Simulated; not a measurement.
**The self-interstitial N_i (6-fold void) in GaN (P6_3mc) at charge −1**

Wanted: the geometry of N_i (6-fold void) at charge −1 in GaN (P6_3mc), and the states that it brings. We take a cell of 72 host atoms with 1 N put in.

Main program and level: unnamed code; plane-wave PAW DFT, r2SCAN and HSE06; relaxation and single points of a defect supercell at fixed charge in a uniform background.

This is a report of a sequence of runs, with most program output left out.

### Step 1. Set-up

The cell holds 73 atoms: 36 Ga and 37 N. Cell: a = 9.550 Å, b = 9.550 Å, c = 10.368 Å, α = 90.0°, β = 90.0°, γ = 120.0°. It derives from GaN (space group P6_3mc). Nearest the centre at fractional (0.721, 0.776, 0.344): N73 at 0.00 Å, N43 at 1.87 Å, Ga41 at 1.87 Å, N67 at 1.87 Å, Ga65 at 1.87 Å, Ga66 at 1.87 Å, N68 at 1.87 Å, N35 at 2.91 Å. The cell carries charge −1.

Structure file:

The host's dielectric constants go in as inputs: (5.83, 5.83, 6.02) for the electrons alone, (10.10, 10.10, 11.19) with the ions, computed on the host (DFPT, PBEsol).

The cell's shortest repeat is 9.5 Å.

### Step 2. Geometry, r2SCAN

Random displacements of about 0.05 Å break the site symmetry at the start, so that the relaxation can reach a distorted minimum if there is one. Forces are taken at one point at (¼, ¼, ¼). The cell holds 1 electron more than the neutral one, with a uniform background that keeps it neutral on the whole.

Contents of qm1.relax/input.yaml:

```yaml
crystal:
  lattice:
    - [3.18327261, 0.0, 0.0]
    - [-1.5916363, 2.75679494, 0.0]
    - [0.0, 0.0, 5.18383173]
  atoms:
    - { symbol: Ga, position: [0.666667, 0.333333, 0.499106] }
    - { symbol: Ga, position: [0.333333, 0.666667, 0.999106] }
    - { symbol: "N", position: [0.666667, 0.333333, 0.875894] }
    - { symbol: "N", position: [0.333333, 0.666667, 0.375894] }
  supercell: [3, 3, 2]
  defects:
    - { interstitial: { symbol: "N", position: [0.72109, 0.775513, 0.34375] } }
total_charge: -1
basis:
  ecutwfc: 500
  xc_grid: 2
hamiltonian:
  xc: r2scan
  pseudopotentials: { kind: paw, paw: { folder: soft_1 } }
kpoints:
  mp_grid: { grid: [1, 1, 1], shift: [0.25, 0.25, 0.25] }
scf:
  occupations: { method: fixed }
  max_iter: 100
output:
  forces: true
  charged_corrections:
    epsilon: [5.83, 5.83, 6.02]
    static_epsilon: [10.1, 10.1, 11.19]
    defect_position: [0.72109, 0.775513, 0.34375]
relax:
  f_tol: 0.02
  max_steps: 60
  random_displacement: { amplitude: 0.05, seed: 4262 }
checkpoint:
  write: "../qm1.relax.run"
  compress: false
  write_wavefunctions: true
  write_every: 100000
```

Launch:

```
$ dft run input.yaml --threads 32 --pin off --max-ram 84787MiB --backend cuda --events-out ev --progress --plain --runs-dir out --max-vram 78GiB
```

Elapsed: 9.8 s, on 1 × NVIDIA GB200 with 32 threads of Arm Neoverse V2, shared host; peak memory 1.7 GiB.

Step by step:

```
step  energy less that of the first step (eV)  largest force component (eV/Å)
   1                                   0.0000                          5.3130
   2                                  -3.7431                          3.9225
   3                                  -5.2988                          2.1717
   4                                  -6.1656                          2.0919
   5                                  -6.8617                          1.3739
   6                                  -7.4252                          0.4897
   7                                  -7.5868                          0.4304
   8                                  -7.6396                          0.5571
   9                                  -7.6569                          0.1628
  10                                  -7.6587                          0.1230
  11                                  -7.6653                          0.0413
  12                                  -7.6656                          0.0098
```

The atoms that moved most (Å, from the sites as typed, ahead of the random displacement, the mean shift of all atoms taken out):

```csv
atom,dx,dy,dz,length
N73,0.031,0.527,-0.854,1.004
N68,-0.129,0.508,-0.370,0.641
Ga66,0.001,-0.039,-0.260,0.263
Ga65,0.140,-0.148,0.146,0.251
Ga41,-0.100,-0.140,0.136,0.219
N67,0.107,-0.088,0.147,0.202
N43,-0.111,-0.080,0.141,0.197
Ga49,-0.009,0.195,-0.019,0.196
```

The largest force component ends at 0.0098 eV/Å, within the tolerance of 0.02 eV/Å. The energy fell by 7.67 eV, counted from the randomly displaced start.

Neighbours of N73 at the end:

| atom | distance (Å) |
| --- | --- |
| N68 | 1.466 |
| Ga65 | 1.823 |
| Ga41 | 1.840 |
| Ga66 | 2.240 |
| Ga49 | 2.448 |
| N67 | 2.654 |
| N43 | 2.691 |
| Ga70 | 2.912 |
| N51 | 2.924 |

Among the atoms that came to bonding distance: N68–N73 1.47 Å (from 1.87).

### Step 3. Single point on the relaxed structure

The relaxed structure is kept and the sampling changed to a 2×2×2 shifted mesh. This run also reports how far each state near the gap is spread.

The sampling is now a 2×2×2 shifted mesh.

Contents of qm1.semi/input.yaml:

```yaml
crystal:
  checkpoint: "../qm1.relax.run"
  host: checkpoint
total_charge: -1
basis:
  ecutwfc: 500
  xc_grid: 2
hamiltonian:
  xc: r2scan
  pseudopotentials: { kind: paw, paw: { folder: soft_1 } }
kpoints:
  mp_grid: { grid: [2, 2, 2], shift: [0.5, 0.5, 0.5] }
scf:
  occupations: { method: fixed }
  max_iter: 100
output:
  forces: true
  charged_corrections:
    epsilon: [5.83, 5.83, 6.02]
    static_epsilon: [10.1, 10.1, 11.19]
    defect_position: [0.72109, 0.775513, 0.34375]
  eigenvalues: true
  eigenstates: { localisation: true }
checkpoint:
  read: "../qm1.relax.run"
  write: "../qm1.semi.run"
  compress: false
  write_wavefunctions: false
  write_every: 100000
```

Elapsed: 3.2 s, on 1 × NVIDIA GB200 with 32 threads; peak memory 1.7 GiB; 26 s of CPU time.

Under r2SCAN at a 2×2×2 shifted mesh the largest force component on this structure is 0.19 eV/Å, so it isn't at rest in these settings.

From eigenstates.tsv, first k-point; energies on the run's zero. The participation number counts the atoms that a state is spread over, of 73; bands count from 0.

| spin | band | energy (eV) | occupation | participation | largest share on | share |
| --- | --- | --- | --- | --- | --- | --- |
| both | 321 | 8.947 | 2.00 | 44.6 | N72 | 0.04 |
| both | 322 | 9.012 | 2.00 | 37.9 | N55 | 0.06 |
| both | 323 | 9.190 | 2.00 | 44.4 | N72 | 0.06 |
| both | 324 | 9.223 | 2.00 | 46.5 | N72 | 0.04 |
| both | 325 | 10.862 | 2.00 | 4.8 | N73 | 0.40 |
| both | 326 | 11.287 | 2.00 | 3.6 | N68 | 0.49 |
| both | 327 | 13.427 | 0.00 | 68.8 | N12 | 0.02 |
| both | 328 | 14.166 | 0.00 | 61.3 | N20 | 0.03 |
| both | 329 | 14.217 | 0.00 | 61.0 | N72 | 0.03 |
| both | 330 | 14.464 | 0.00 | 66.4 | Ga65 | 0.03 |
| both | 331 | 14.521 | 0.00 | 63.8 | Ga26 | 0.02 |

Under r2SCAN at the first k-point of a 2×2×2 shifted mesh, the highest filled state is spread over 4 of 73 atoms, and the lowest empty one, 2.14 eV above it, is spread over 69 of 73 atoms.

### Step 4. Geometry, HSE06

A change of functional changes the forces, most of all where a carrier localises, so the structure is relaxed again under HSE06.

The sampling is now one point at (¼, ¼, ¼).

Contents of qm1.hrelax/input.yaml:

```yaml
crystal:
  checkpoint: "../qm1.relax.run"
  host: checkpoint
total_charge: -1
basis:
  ecutwfc: 420
  xc_grid: 2
hamiltonian:
  xc: hse06
  pseudopotentials: { kind: paw, paw: { folder: soft_1 } }
kpoints:
  mp_grid: { grid: [1, 1, 1], shift: [0.25, 0.25, 0.25] }
scf:
  occupations: { method: fixed }
  max_iter: 100
output:
  forces: true
  charged_corrections:
    epsilon: [5.83, 5.83, 6.02]
    static_epsilon: [10.1, 10.1, 11.19]
    defect_position: [0.72109, 0.775513, 0.34375]
relax:
  f_tol: 0.03
  max_steps: 40
  escape_saddle: false
checkpoint:
  write: "../qm1.hrelax.run"
  compress: false
  write_wavefunctions: true
  write_every: 100000
```

It took 22 s on 1 × NVIDIA GB200 with 32 threads; peak memory 2.5 GiB; 89 s of CPU time.

Step by step:

```csv
step,energy less that of the first step (eV),largest force component (eV/Å)
1,0.0000,0.3358
2,-0.0027,0.1753
3,-0.0038,0.0226
4,-0.0038,0.0221
```

The largest force component ends at 0.0221 eV/Å, within the tolerance of 0.03 eV/Å. The energy fell by 0.00 eV.

Neighbours of N73 at the end:

```
atom  distance (Å)
 N68         1.451
Ga65         1.823
Ga41         1.840
Ga66         2.246
Ga49         2.441
 N67         2.659
 N43         2.696
Ga70         2.902
 N51         2.923
```

### Step 5. Single point

This run also reports how far each state near the gap is spread.

Contents of qm1.hyb/input.yaml:

```yaml
crystal:
  checkpoint: "../qm1.hrelax.run"
  host: checkpoint
total_charge: -1
basis:
  ecutwfc: 420
  xc_grid: 2
hamiltonian:
  xc: hse06
  pseudopotentials: { kind: paw, paw: { folder: soft_1 } }
kpoints:
  mp_grid: { grid: [1, 1, 1], shift: [0.25, 0.25, 0.25] }
scf:
  occupations: { method: fixed }
  max_iter: 100
output:
  forces: true
  charged_corrections:
    epsilon: [5.83, 5.83, 6.02]
    static_epsilon: [10.1, 10.1, 11.19]
    defect_position: [0.72109, 0.775513, 0.34375]
  eigenvalues: true
  eigenstates: { localisation: true }
checkpoint:
  read: "../qm1.hrelax.run"
  write: "../qm1.hyb.run"
  compress: false
  write_wavefunctions: false
  write_every: 100000
```

It took 7 s on 1 × NVIDIA GB200 with 32 threads; peak memory 2.5 GiB.

Under HSE06 at one point at (¼, ¼, ¼), the highest filled state is spread over 4 of 73 atoms, and the lowest empty one, 2.99 eV above it, is spread over 69 of 73 atoms.

From the caveats of place-levels on the HSE06 run of this state at one point at (¼, ¼, ¼), each cut to its opening words:

- charge −1: how wide its charge is, is not read beside other atoms or cores, and a band state would take no correction

### Step 6. Summary of results

```yaml
charge: −1
total_moment: none, the run has no spin polarisation
energy_gained_in_the_first_finished_relaxation_of_this_state_as_set_up: 7.67 eV, from the start as set up
largest_displacement_from_the_places_given_at_the_start_hse06: 1.03 Å, counted against the far atoms
neighbours_of_n73_hse06: N 1.45, Ga 1.82, Ga 1.84, Ga 2.25, Ga 2.44, N 2.66, N 2.70 Å
correction_by_place_levels_image_charge_and_alignment_hse06: 0.11 eV
highest_filled_state_at_the_first_k_point_r2scan_2x2x2_shifted_mesh: spread over 4 of 73 atoms
lowest_empty_state_at_the_first_k_point_r2scan_2x2x2_shifted_mesh: 2.14 eV above it, spread over 69 of 73 atoms
highest_filled_state_at_the_first_k_point_hse06_one_point_at: spread over 4 of 73 atoms
lowest_empty_state_at_the_first_k_point_hse06_one_point_at: 2.99 eV above it, spread over 69 of 73 atoms
```

In words: At charge −1 the cell relaxes by 7.67 eV from its start (a figure that depends in part on that start) in its first finished relaxation; after the last one (HSE06) atoms stand up to 1.03 Å from the places given at the start; at the first k-point (r2SCAN, 2×2×2 shifted mesh) the highest filled state is spread over 4 of 73 atoms and the lowest empty one lies 2.14 eV above it. place-levels (HSE06) holds charge −1 at 0 μB (lowest) and 2 μB (2.60 eV over the lowest), and puts (0/−1) at 2.70 eV and (−1/−2) at 5.55 eV (no change of the lowest state) above the valence top, with a gap of 3.20 eV. The energy fell by 7.666 eV from the randomly displaced start; against the sites as typed, N73 ends farthest off, by 1.00 Å, once the mean shift is taken out. N73 ends 1.01 Å from where it was put, so the defect's name tells the start alone. Under r2SCAN at a 2×2×2 shifted mesh the largest force component on this structure is 0.19 eV/Å, so it isn't at rest in these settings. Under HSE06, from the first step to the last the energy fell by 0.004 eV, and the largest move was 0.009 Å (N73). Keep in mind (HSE06 results): one k-point off the zone centre stands for the whole zone.

[Logs are printed without paths, hosts, clocks, repeated set-up lines and the standing remarks that a program may print on its own settings, such as how far it seeks lower states.]

[Hosts, paths, dates, database ids (printed as entryN), source tags and the programs' standing remarks are cut or masked in the printed files.]

[A defect's name tells the site on which it was built; relaxed atoms can leave that site.]

[For some hosts the program warned that the k-mesh of the response run may be too coarse for force constants and the static dielectric constant; such warnings are not shown here.]
